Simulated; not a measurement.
**The vacancy V_B in BP (F-43m) at charge 0**

Aim: the structure, spin and electronic states of V_B in BP (F-43m) with charge 0. The model is a cell of 54 host atoms with 1 B taken out.

Method: plane-wave PAW DFT, r2SCAN; relaxation and single points of a defect supercell.

**1. The starting structure**

The cell holds 53 atoms: 26 B and 27 P. Its edges and angles: a = 9.767 Å, b = 9.767 Å, c = 9.767 Å, α = 60.0°, β = 60.0°, γ = 60.0°. It derives from BP (space group F-43m). Nearest the centre at fractional (0.667, 0.333, 0.667): P40 at 1.99 Å, P22 at 1.99 Å, P24 at 1.99 Å, P28 at 1.99 Å, B9 at 3.26 Å, B25 at 3.26 Å, B29 at 3.26 Å, B5 at 3.26 Å.

The host's dielectric constants go in as inputs: 9.31 for the electrons alone, 9.42 with the ions, computed on the host (DFPT, PBEsol, on the r2SCAN cell), and a cell off the functional's own equilibrium shifts the ionic part.

The relaxed host is scaled by +1.5 % along all axes; the dielectric constants are those of the unstrained host.

The cell's shortest repeat is 9.8 Å.

Spin is on, and the cell's moment is fixed at 1 μB.

**2. Relaxation, r2SCAN**

Random displacements of about 0.05 Å break the site symmetry at the start, so that the relaxation can reach a distorted minimum if there is one. Forces are taken on a 2×2×2 shifted mesh. The electron count is odd, so at least one spin is unpaired; this run locks the moment at 1 μB.

Contents of q0_M1.relax/input.yaml:

```yaml
crystal:
  lattice:
    - [0.0, 6.90662457, 6.90662457]
    - [6.90662457, 0.0, 6.90662457]
    - [6.90662457, 6.90662457, 0.0]
  atoms:
    - { symbol: B, position: [0.0, 0.0, 0.0] }
    - { symbol: P, position: [0.25, 0.25, 0.25] }
    - { symbol: B, position: [0.0, 0.0, 0.33333333] }
    - { symbol: P, position: [0.25, 0.25, 0.58333333] }
    - { symbol: B, position: [0.0, 0.0, 0.66666667] }
    - { symbol: P, position: [0.25, 0.25, 0.91666667] }
    - { symbol: B, position: [0.0, 0.33333333, 0.0] }
    - { symbol: P, position: [0.25, 0.58333333, 0.25] }
    - { symbol: B, position: [0.0, 0.33333333, 0.33333333] }
    - { symbol: P, position: [0.25, 0.58333333, 0.58333333] }
    - { symbol: B, position: [0.0, 0.33333333, 0.66666667] }
    - { symbol: P, position: [0.25, 0.58333333, 0.91666667] }
    - { symbol: B, position: [0.0, 0.66666667, 0.0] }
    - { symbol: P, position: [0.25, 0.91666667, 0.25] }
    - { symbol: B, position: [0.0, 0.66666667, 0.33333333] }
    - { symbol: P, position: [0.25, 0.91666667, 0.58333333] }
    - { symbol: B, position: [0.0, 0.66666667, 0.66666667] }
    - { symbol: P, position: [0.25, 0.91666667, 0.91666667] }
    - { symbol: B, position: [0.33333333, 0.0, 0.0] }
    - { symbol: P, position: [0.58333333, 0.25, 0.25] }
    - { symbol: B, position: [0.33333333, 0.0, 0.33333333] }
    - { symbol: P, position: [0.58333333, 0.25, 0.58333333] }
    - { symbol: B, position: [0.33333333, 0.0, 0.66666667] }
    - { symbol: P, position: [0.58333333, 0.25, 0.91666667] }
    - { symbol: B, position: [0.33333333, 0.33333333, 0.0] }
    - { symbol: P, position: [0.58333333, 0.58333333, 0.25] }
    - { symbol: B, position: [0.33333333, 0.33333333, 0.33333333] }
    - { symbol: P, position: [0.58333333, 0.58333333, 0.58333333] }
    - { symbol: B, position: [0.33333333, 0.33333333, 0.66666667] }
    - { symbol: P, position: [0.58333333, 0.58333333, 0.91666667] }
    - { symbol: B, position: [0.33333333, 0.66666667, 0.0] }
    - { symbol: P, position: [0.58333333, 0.91666667, 0.25] }
    - { symbol: B, position: [0.33333333, 0.66666667, 0.33333333] }
    - { symbol: P, position: [0.58333333, 0.91666667, 0.58333333] }
    - { symbol: B, position: [0.33333333, 0.66666667, 0.66666667] }
    - { symbol: P, position: [0.58333333, 0.91666667, 0.91666667] }
    - { symbol: B, position: [0.66666667, 0.0, 0.0] }
    - { symbol: P, position: [0.91666667, 0.25, 0.25] }
    - { symbol: B, position: [0.66666667, 0.0, 0.33333333] }
    - { symbol: P, position: [0.91666667, 0.25, 0.58333333] }
    - { symbol: B, position: [0.66666667, 0.0, 0.66666667] }
    - { symbol: P, position: [0.91666667, 0.25, 0.91666667] }
    - { symbol: B, position: [0.66666667, 0.33333333, 0.0] }
    - { symbol: P, position: [0.91666667, 0.58333333, 0.25] }
    - { symbol: B, position: [0.66666667, 0.33333333, 0.33333333] }
    - { symbol: P, position: [0.91666667, 0.58333333, 0.58333333] }
    - { symbol: P, position: [0.91666667, 0.58333333, 0.91666667] }
    - { symbol: B, position: [0.66666667, 0.66666667, 0.0] }
    - { symbol: P, position: [0.91666667, 0.91666667, 0.25] }
    - { symbol: B, position: [0.66666667, 0.66666667, 0.33333333] }
    - { symbol: P, position: [0.91666667, 0.91666667, 0.58333333] }
    - { symbol: B, position: [0.66666667, 0.66666667, 0.66666667] }
    - { symbol: P, position: [0.91666667, 0.91666667, 0.91666667] }
  host:
    repeats: [3, 3, 3]
    atoms:
      - { symbol: B, position: [0.0, 0.0, 0.0] }
      - { symbol: P, position: [0.75, 0.75, 0.75] }
basis:
  ecutwfc: 500
  xc_grid: 2
hamiltonian:
  xc: r2scan
  pseudopotentials: { kind: paw, paw: { folder: soft_1 } }
kpoints:
  mp_grid: { grid: [2, 2, 2], shift: [0.5, 0.5, 0.5] }
magnetization:
  spin_polarized: true
  initial_magnetization: 1
  spin_locking: { lock_magnetization: hard }
scf:
  occupations: { method: fixed }
  max_iter: 100
output:
  forces: true
  charged_corrections:
    epsilon: 9.31
    static_epsilon: 9.42
    defect_position: [0.666667, 0.333333, 0.666667]
relax:
  f_tol: 0.02
  max_steps: 80
  random_displacement: { amplitude: 0.05, seed: 6616 }
checkpoint:
  write: "../q0_M1.relax.run"
  compress: false
  write_wavefunctions: true
  write_every: 100000
```

Command:

```bash
dft run input.yaml --threads 4 --pin off --max-ram 7536MiB --backend cpu --events-out ev --progress --plain --runs-dir out
```

Numbers of over 12 decimals in the logs are rounded to 6 here.

The program printed:

```text
[... repeated set-up lines and file paths are left out, and long positions are rounded to six places ...]
Warning: This run holds its total moment fixed (magnetization.spin_locking.lock_magnetization: hard) and mixes its density by anderson or broyden (scf.mixing.algorithm, typed or taken by auto). [...]
Engine: dft, aarch64-unknown-linux-gnu
Pseudopotentials: kind: paw
Pseudopotential: B, paw, valence charge 3, recommended cutoff 500 eV (meta_gga), soft_1/B.paw
Pseudopotential: P, paw, valence charge 5, recommended cutoff 500 eV (meta_gga), soft_1/P.paw
Functional definition: r2SCAN
  parameter k0 = 0.174
  parameter k1 = 0.065
  parameter a1 = 4.9479
  exchange = r2scan_x(k0 = k0, k1 = k1, a1 = a1)
  correlation = r2scan_c
Crystal: 53 atoms, lattice volume = 658.912 Å³
Basis set: ecut = 500 eV, 16625 PW (Γ), exchange–correlation on 144×144×144 points (8 copies of the dense FFT grid, shifted against one another)
Bands: 160, of which v1, the nominal top of the filled ones, is band 107 counted from 1 (106 counted from 0)
Symmetry: 1 space group operations
k-points: 4 of 8 (time reversal used)
Non-local potential: B, projectors of the file, l = 0: 2, l = 1: 2, l = 2: 1
Non-local potential: P, projectors of the file, l = 0: 2, l = 1: 2, l = 2: 1
PAW form: soft (Blöchl's): semilocal exchange-correlation on the pseudo side does not see the compensation charge
PAW frozen core: B, regenerated for the run's functional (the file was generated under x = pbe(κ = 0.804, μ = 0.219515), c = pbe(β = 0.066725))
PAW frozen core: P, regenerated for the run's functional (the file was generated under x = pbe(κ = 0.804, μ = 0.219515), c = pbe(β = 0.066725))
PAW one-centre angular grid: B, 302 points (default); XC on 223 of its mesh's 2233 points in the sphere
PAW one-centre angular grid: P, 302 points (default); XC on 160 Gauss nodes
Initial density: superposition of atomic densities (chi_scale 0.1, normalization cell)
Starting moments: Σ|m| = 1 μB on 53 of 53 sites
Initial wavefunctions: pseudopotential atomic-orbital guess
Functional: x = r2scan, c = r2scan; τ floored in thin density (d = 2e-4 eV/Å³)
SCF iter   1: F=—  HF=-24596.211797 eV  |F-HF|=—  |Δ(HF+E_count)|=         —  Δρ=3.89e-2 (↑3.86e-2 ↓3.89e-2)  dr2=4.33e1  dr2_τ=1.21e0  dr2_m=3.78e-2  M=1.000 μB ∫|m|=1.005 μB  β_m=1.20  ethr=3.10e-3  ⟨swp⟩=5.0  Hψ=4687  notcnv=0  defer=398
preconditioner: auto → Resta (q_TF=auto, 2.260 Å⁻¹)  ε∞=4.5  [insulator: Δε(μ)=0.058 eV  Ē_g=11.294 eV  n_scr=136 (ndim 8)  ℏωp=21.1 eV  f_vac=0.000  ε∞_Penn≈4.5]
spin=Collinear: Resta preconditioning applied to the charge; magnetization (m = ρ↑ − ρ↓) channel mixes plain (no charge-response kernel on spin).
SCF iter   2: F=—  HF=-24590.591401 eV  |F-HF|=—  |Δ(HF+E_count)|=    5.62e0  Δρ=2.67e-2 (↑2.67e-2 ↓2.67e-2)  dr2=1.91e1  dr2_τ=3.97e-2  dr2_m=1.43e-3  M=1.000 μB ∫|m|=1.066 μB  β_m=1.20  ethr=3.10e-3  ⟨swp⟩=2.1  Hψ=1988  notcnv=0  defer=408  κ⁻¹=1.0e0(r=1)
SCF iter   3: F=—  HF=-24588.002282 eV  |F-HF|=—  |Δ(HF+E_count)|=    2.59e0  Δρ=9.86e-3 (↑9.81e-3 ↓9.86e-3)  dr2=2.34e0  dr2_τ=8.51e-3  dr2_m=7.58e-4  M=1.000 μB ∫|m|=1.142 μB  β_m=1.20  ethr=3.10e-3  ⟨swp⟩=2.4  Hψ=1789  notcnv=0  defer=408  κ⁻¹=6.2e-2(r=2)
SCF iter   4: F=—  HF=-24587.946876 eV  |F-HF|=—  |Δ(HF+E_count)|=   5.54e-2  Δρ=4.96e-3 (↑4.95e-3 ↓4.96e-3)  dr2=6.96e-1  dr2_τ=1.92e-3  dr2_m=1.27e-4  M=1.000 μB ∫|m|=1.133 μB  β_m=1.20  ethr=1.10e-3  ⟨swp⟩=2.0  Hψ=1361  notcnv=0  defer=411  κ⁻¹=8.8e-3(r=3)
SCF iter   5: F=—  HF=-24587.926305 eV  |F-HF|=—  |Δ(HF+E_count)|=   2.06e-2  Δρ=1.00e-3 (↑1.00e-3 ↓9.99e-4)  dr2=2.62e-2  dr2_τ=4.63e-4  dr2_m=1.78e-4  M=1.000 μB ∫|m|=1.103 μB  β_m=1.20  ethr=3.27e-4  ⟨swp⟩=3.0  Hψ=1974  notcnv=0  defer=412  κ⁻¹=2.5e-4(r=4)
SCF iter   6: F=—  HF=-24587.929775 eV  |F-HF|=—  |Δ(HF+E_count)|=   3.47e-3  Δρ=6.53e-4 (↑6.45e-4 ↓6.53e-4)  dr2=7.92e-3  dr2_τ=7.72e-5  dr2_m=4.15e-5  M=1.000 μB ∫|m|=1.117 μB  β_m=1.20  ethr=1.23e-5  ⟨swp⟩=3.1  Hψ=1456  notcnv=0  defer=412  κ⁻¹=1.4e-4(r=5)
SCF iter   7: F=—  HF=-24587.932683 eV  |F-HF|=—  |Δ(HF+E_count)|=   2.91e-3  Δρ=3.45e-4 (↑3.45e-4 ↓3.42e-4)  dr2=1.55e-3  dr2_τ=3.96e-5  dr2_m=4.70e-6  M=1.000 μB ∫|m|=1.112 μB  β_m=1.20  ethr=3.72e-6  ⟨swp⟩=3.0  Hψ=2148  notcnv=0  defer=412  κ⁻¹=2.8e-5(r=6)
SCF iter   8: F=—  HF=-24587.933561 eV  |F-HF|=—  |Δ(HF+E_count)|=   8.78e-4  Δρ=1.35e-4 (↑1.32e-4 ↓1.35e-4)  dr2=2.45e-4  dr2_τ=4.75e-6  dr2_m=2.13e-6  M=1.000 μB ∫|m|=1.110 μB  β_m=1.20  ethr=7.26e-7  ⟨swp⟩=3.0  Hψ=1792  notcnv=0  defer=412  κ⁻¹=7.9e-6(r=7)
SCF iter   9: F=—  HF=-24587.933738 eV  |F-HF|=—  |Δ(HF+E_count)|=   1.77e-4  Δρ=2.41e-5 (↑2.41e-5 ↓2.37e-5)  dr2=1.75e-5  dr2_τ=4.11e-7  dr2_m=2.86e-7  M=1.000 μB ∫|m|=1.110 μB  β_m=1.20  ethr=1.15e-7  ⟨swp⟩=2.4  Hψ=1718  notcnv=0  defer=412  κ⁻¹=1.1e-6(r=8)
SCF iter  10: F=—  HF=-24587.933737 eV  |F-HF|=—  |Δ(HF+E_count)|=   1.58e-6  Δρ=1.32e-5 (↑1.32e-5 ↓1.21e-5)  dr2=2.91e-6  dr2_τ=1.23e-7  dr2_m=4.72e-8  M=1.000 μB ∫|m|=1.111 μB  β_m=1.20  ethr=4.69e-9  ⟨swp⟩=5.0  Hψ=3446  notcnv=0  κ⁻¹=2.4e-7(r=8)
SCF iter  11: F=-24587.933735 eV  HF=-24587.933736 eV  |F-HF|=1.72e-7  |Δ(HF+E_count)|=   1.02e-6  Δρ=6.57e-6 (↑6.57e-6 ↓6.25e-6)  dr2=6.91e-7  dr2_τ=3.54e-8  dr2_m=7.35e-9  M=1.000 μB ∫|m|=1.111 μB  ethr=1.36e-9  ⟨swp⟩=3.9  Hψ=2695  notcnv=0
SCF 1 converged in 11 iterations: F = -24587.933735 eV  dr2 = 6.91e-7
  greatest PAW one-centre occupation: 0.791 electrons in one spin orbital (limit 2), on the P atom at site 21 (counted from 0), in its partial waves of l = 0
relax step   1: F+E_penalty+E_count = -24587.93373545 eV  Δ(F+E_penalty+E_count) = +0.000e0 eV  max|allowed force component| = 1.494e0 eV/Å  Δτ_max = 0.0000 Å  (11 SCF iters, dr2 threshold 1.00e-5 eV, accepted)
[... the SCF cycles and remarks between the steps are left out from here to the last step ...]
relax step   2: F+E_penalty+E_count = -24588.92575966 eV  Δ(F+E_penalty+E_count) = -9.920e-1 eV  max|allowed force component| = 9.091e-1 eV/Å  Δτ_max = 0.0945 Å  (7 SCF iters, dr2 threshold 1.00e-4 eV, accepted)
relax step   3: F+E_penalty+E_count = -24589.24055652 eV  Δ(F+E_penalty+E_count) = -3.148e-1 eV  max|allowed force component| = 1.288e-1 eV/Å  Δτ_max = 0.0577 Å  (6 SCF iters, dr2 threshold 5.17e-5 eV, accepted)
relax step   4: F+E_penalty+E_count = -24589.24159434 eV  Δ(F+E_penalty+E_count) = -1.038e-3 eV  max|allowed force component| = 1.035e-1 eV/Å  Δτ_max = 0.0203 Å  (8 SCF iters, dr2 threshold 1.04e-6 eV, accepted)
relax step   5: F+E_penalty+E_count = -24589.24558012 eV  Δ(F+E_penalty+E_count) = -3.986e-3 eV  max|allowed force component| = 7.369e-3 eV/Å  Δτ_max = 0.0085 Å  (7 SCF iters, dr2 threshold 6.70e-7 eV, accepted)
relax step   6: F+E_penalty+E_count = -24589.24558012 eV  Δ(F+E_penalty+E_count) = -8.589e-9 eV  max|allowed force component| = 7.360e-3 eV/Å  Δτ_max = 0.0000 Å  (2 SCF iters, accepted)
relax step   7: F+E_penalty+E_count = -24589.24560335 eV  Δ(F+E_penalty+E_count) = -2.322e-5 eV  max|allowed force component| = 4.201e-3 eV/Å  Δτ_max = 0.0009 Å  (6 SCF iters, accepted)
relax step   8: F+E_penalty+E_count = -24589.24561785 eV  Δ(F+E_penalty+E_count) = -1.450e-5 eV  max|allowed force component| = 1.717e-3 eV/Å  Δτ_max = 0.0009 Å  (6 SCF iters, accepted)
SCF iter   1: F=—  HF=-24589.245822 eV  |F-HF|=—  |Δ(HF+E_count)|=         —  Δρ=1.89e-5 (↑1.89e-5 ↓1.07e-5)  dr2=7.60e-6  dr2_τ=3.51e-7  dr2_m=2.81e-7  M=1.000 μB ∫|m|=1.156 μB  β_m=1.20  ethr=4.75e-8  ⟨swp⟩=4.0  Hψ=2532  notcnv=0  defer=412
SCF iter   2: F=—  HF=-24589.245620 eV  |F-HF|=—  |Δ(HF+E_count)|=   2.02e-4  Δρ=1.32e-5 (↑1.32e-5 ↓8.62e-6)  dr2=3.59e-6  dr2_τ=6.34e-9  dr2_m=1.10e-7  M=1.000 μB ∫|m|=1.156 μB  β_m=1.20  ethr=3.57e-9  ⟨swp⟩=2.4  Hψ=1845  notcnv=0  defer=410  κ⁻¹=1.0e0(r=1)
SCF iter   3: F=—  HF=-24589.245621 eV  |F-HF|=—  |Δ(HF+E_count)|=   2.71e-7  Δρ=4.58e-6 (↑4.58e-6 ↓4.32e-6)  dr2=3.70e-7  dr2_τ=1.08e-9  dr2_m=7.14e-9  M=1.000 μB ∫|m|=1.156 μB  β_m=1.20  ethr=1.69e-9  ⟨swp⟩=2.6  Hψ=1766  notcnv=0  defer=410  κ⁻¹=7.9e-2(r=2)
SCF iter   4: F=—  HF=-24589.245621 eV  |F-HF|=—  |Δ(HF+E_count)|=   8.30e-8  Δρ=2.55e-6 (↑2.52e-6 ↓2.55e-6)  dr2=1.27e-7  dr2_τ=2.58e-10  dr2_m=6.72e-10  M=1.000 μB ∫|m|=1.156 μB  β_m=1.20  ethr=4.69e-11  ⟨swp⟩=5.0  Hψ=3919  notcnv=0  κ⁻¹=8.8e-3(r=3)
SCF iter   5: F=—  HF=-24589.245621 eV  |F-HF|=—  |Δ(HF+E_count)|=   4.84e-8  Δρ=8.05e-7 (↑8.05e-7 ↓6.06e-7)  dr2=1.05e-8  dr2_τ=3.38e-11  dr2_m=3.39e-10  M=1.000 μB ∫|m|=1.156 μB  β_m=1.20  ethr=4.69e-11  ⟨swp⟩=5.0  Hψ=3784  notcnv=0  κ⁻¹=3.8e-4(r=4)
SCF iter   6: F=-24589.245621 eV  HF=-24589.245621 eV  |F-HF|=1.91e-9  |Δ(HF+E_count)|=   8.48e-9  Δρ=4.13e-7 (↑3.85e-7 ↓4.13e-7)  dr2=3.67e-9  dr2_τ=1.22e-11  dr2_m=2.69e-11  M=1.000 μB ∫|m|=1.156 μB  ethr=4.93e-12  ⟨swp⟩=4.0  Hψ=2894  notcnv=0
SCF 9 converged in 6 iterations: F = -24589.245621 eV  dr2 = 3.67e-9
relax step   9: F+E_penalty+E_count = -24589.24562081 eV  Δ(F+E_penalty+E_count) = -2.965e-6 eV  max|allowed force component| = 1.278e-3 eV/Å  Δτ_max = 0.0004 Å  (6 SCF iters, accepted)
NSCF: frozen V_eff on 4 k-points
the band table was solved once a step of the walk had ended and its energy, with any forces and stress, was formed, with the checks that follow a solve (7977 applications of the Hamiltonian). They found nothing against the state; [...]
iter 1 solved again at ethr=1.72e-12 eV; its pass at ethr=3.10e-3 eV (dr2=3.67e-9 eV) is discarded
SCF iter   1: F=—  HF=-24589.245621 eV  |F-HF|=—  |Δ(HF+E_count)|=         —  Δρ=4.12e-7 (↑3.85e-7 ↓4.12e-7)  dr2=3.67e-9  dr2_τ=1.22e-11  dr2_m=2.66e-11  M=1.000 μB ∫|m|=1.156 μB  β_m=1.20  ethr=1.72e-12  ⟨swp⟩=2.0  Hψ=4376  notcnv=0
SCF iter   2: F=-24589.245621 eV  HF=-24589.245621 eV  |F-HF|=1.35e-9  |Δ(HF+E_count)|=   1.00e-9  Δρ=3.06e-7 (↑3.00e-7 ↓3.06e-7)  dr2=2.10e-9  dr2_τ=5.44e-12  dr2_m=7.34e-12  M=1.000 μB ∫|m|=1.156 μB  ethr=1.72e-12  ⟨swp⟩=2.0  Hψ=2016  notcnv=0
SCF 10 converged in 2 iterations: F = -24589.245621 eV  dr2 = 2.10e-9
NSCF: frozen V_eff on 4 k-points
the band table was solved once a step of the walk had ended and its energy, with any forces and stress, was formed, with the checks that follow a solve (4910 applications of the Hamiltonian). They found nothing against the state; [...]
SCF converged after 2 iterations
Stability not checked: this state was not tested for a lower state beside it, because the mixer in use, unlike msr1, does not test its closes by its own steps (another_mixer; see scf.mixing.algorithm and scf.lower_state_search)
Magnetization: 1.0000 μB (107.0000 up, 106.0000 down)
Absolute magnetization: 1.1591 μB (∫|ρ↑−ρ↓|, with the PAW one-centre terms)
Spin contamination: 0.0270 ħ² per cell (⟨S²⟩ above its minimum at these occupations)
Per-site moments (μB) at R_I (Å): [(-7.261222160857497e-5, 0.821494), (0.00522021, 0.820120), (-0.000502846, 0.821628), [... 50 left out ...]
Free energy (F): -24589.245621 eV
Harris-Foulkes:  -24589.245621 eV  (|F-HF|=1.35e-9)
Internal energy: -24589.245621 eV  (E = F + TS)
E sigma→0 (E₀):  -24589.245621 eV
Fermi energy:    9.048292 (↑ 9.048292, ↓ 8.988429) eV
--- Per-component energies (eV) ---
  E_band       = 384.667720
  E_kinetic    = 3142.106567
  E_local      = -1802.225292  (includes V_loc(G=0)·N_el)
  E_nonlocal   = 1039.274406
  E_hartree    = 506.592774
  E_xc         = -2683.871622
  E_vxc        = -2866.814451  (∫ρ·V_xc dr)
  E_paw        = -17349.650705  (= ΣΔE_a)
  E_vpaw       = -271.248390  (= ΣTr[D̂ρ^β])
  E_aug_tail   = 0.000002  (compensation charges beyond the density's cutoff)
  E_vtau       = 130.389333  (kinetic-family band-sum trace: ∫τ·v_τ [+ j·A + Jᵃ·Aᵃ] dr)
  E_ewald      = -7438.539512
  E_core_change = -2.932238  (= ΣΔE_core)
  E_smearing   = -0.000000  (= −TS)
  E_closure    = 0.000000  (closes the sum)
  Σ components = -24589.245621   (vs F -24589.245621, Δ=0.00e0)
--- Forces (eV/Å), atoms counted from 1 ---
  atom   1  B     -0.00010774     0.00008164    -0.00015523
  atom   2  P     -0.00012845     0.00080530    -0.00001141
  [... 2 atoms left out ...]
  atom   5  B     -0.00041857     0.00030797     0.00025953
  [... 5 atoms left out ...]
  atom  11  B     -0.00020270     0.00018201     0.00005055
  [... 10 atoms left out ...]
  atom  22  P     -0.00033184    -0.00035863    -0.00004583
  [... 1 atom left out ...]
  atom  24  P     -0.00031424     0.00059244     0.00076542
  atom  25  B     -0.00007950    -0.00049258    -0.00004975
  [... 2 atoms left out ...]
  atom  28  P      0.00091571    -0.00126286    -0.00019828
  [... 8 atoms left out ...]
  atom  37  B     -0.00010712    -0.00007385    -0.00021748
  [... 2 atoms left out ...]
  atom  40  P     -0.00026607     0.00042650    -0.00078923
  [... 2 atoms left out ...]
  atom  43  B     -0.00004765     0.00006366    -0.00060338
  [... 8 atoms left out ...]
  atom  52  B     -0.00002284     0.00014972    -0.00020512
  [... 1 atom left out ...]
  max |Σ_I F_I| component: 4.42e-3 eV/Å
--- Band table (eV; the first three rows and the last of 8) ---
  k-point 0 ↑: bands = ["-7.2808", "-6.2982", "-5.6959", "-5.6937", [... 152 left out ...] "14.6218", "14.6228", "14.6348", "14.9330"]
  k-point 1 ↑: bands = ["-6.9567", "-6.6178", "-6.2856", "-5.9987", [... 152 left out ...] "14.6354", "14.6483", "14.7400", "14.8842"]
  [... further k-points left out ...]
--- Relaxed structure (9 steps of the walk, 9 accepted, 0 SCFs on fresh bases) ---
  F+E_penalty+E_count = -24589.24562081 eV   max|allowed force component| = 1.278e-3 eV/Å
  atoms:
    - { symbol: B, position: [-6.142353669329615e-5, 0.000827, -0.000249] }
    - { symbol: P, position: [0.251014, 0.250114, 0.250249] }
    [... 2 atoms left out ...]
    - { symbol: B, position: [-0.002423, 0.001971, 0.667141] }
    [... 5 atoms left out ...]
    - { symbol: B, position: [-0.000148, 0.334085, 0.666464] }
    [... 10 atoms left out ...]
    - { symbol: P, position: [0.580275, 0.248256, 0.580680] }
    [... 1 atom left out ...]
    - { symbol: P, position: [0.581802, 0.247892, 0.924386] }
    - { symbol: B, position: [0.334306, 0.334359, -0.002160] }
    [... 2 atoms left out ...]
    - { symbol: P, position: [0.581869, 0.591952, 0.580287] }
    [... 8 atoms left out ...]
    - { symbol: B, position: [0.666849, 0.001199, -0.001246] }
    [... 2 atoms left out ...]
    - { symbol: P, position: [0.925749, 0.248626, 0.580959] }
    [... 2 atoms left out ...]
    - { symbol: B, position: [0.666512, 0.333724, -0.000407] }
    [... 8 atoms left out ...]
    - { symbol: B, position: [0.666527, 0.667201, 0.666115] }
    [... 1 atom left out ...]
```

Wall time 8 min (4 threads of Arm Neoverse V1, shared host); peak memory 3.6 GiB; 32 min of CPU time.

Step by step:

```csv
step,energy less that of the first step (eV),largest force component (eV/Å)
1,0.0000,1.4935
2,-0.9920,0.9091
3,-1.3068,0.1288
4,-1.3079,0.1035
5,-1.3118,0.0074
6,-1.3118,0.0074
7,-1.3119,0.0042
8,-1.3119,0.0017
9,-1.3119,0.0013
```

The atoms that moved most (Å, from the sites as typed, ahead of the random displacement, the mean shift of all atoms taken out):

```csv
atom,dx,dy,dz,length
P40,-0.029,0.048,0.048,0.074
P24,0.035,0.044,-0.030,0.064
P22,-0.034,-0.038,-0.038,0.064
P28,0.035,-0.030,0.044,0.064
B5,0.013,-0.012,-0.008,0.020
B9,0.013,-0.008,-0.012,0.020
B35,-0.011,0.009,-0.007,0.016
B25,-0.011,-0.007,0.009,0.016
```

The largest force component ends at 0.0013 eV/Å, within the tolerance of 0.02 eV/Å. The energy fell by 1.31 eV, counted from the randomly displaced start.

The atoms nearest to the centre after the run:

| atom | distance (Å) |
| --- | --- |
| P22 | 2.053 |
| P24 | 2.055 |
| P28 | 2.063 |
| P40 | 2.066 |
| B5 | 3.234 |
| B9 | 3.239 |
| B25 | 3.241 |
| B37 | 3.244 |
| B35 | 3.245 |
| B41 | 3.250 |
| B50 | 3.253 |
| B43 | 3.253 |
| B45 | 3.254 |
| B29 | 3.256 |
| B11 | 3.257 |
| B52 | 3.258 |

(Continued in part 2 of 2.)

[Logs are printed without paths, hosts, clocks, repeated set-up lines and the standing remarks that a program may print on its own settings, such as how far it seeks lower states.]

[Hosts, paths, dates, database ids (printed as entryN), source tags and the programs' standing remarks are cut or masked in the printed files.]

[A defect's name tells the site on which it was built; relaxed atoms can leave that site.]

[For some hosts the program warned that the k-mesh of the response run may be too coarse for force constants and the static dielectric constant; such warnings are not shown here.]
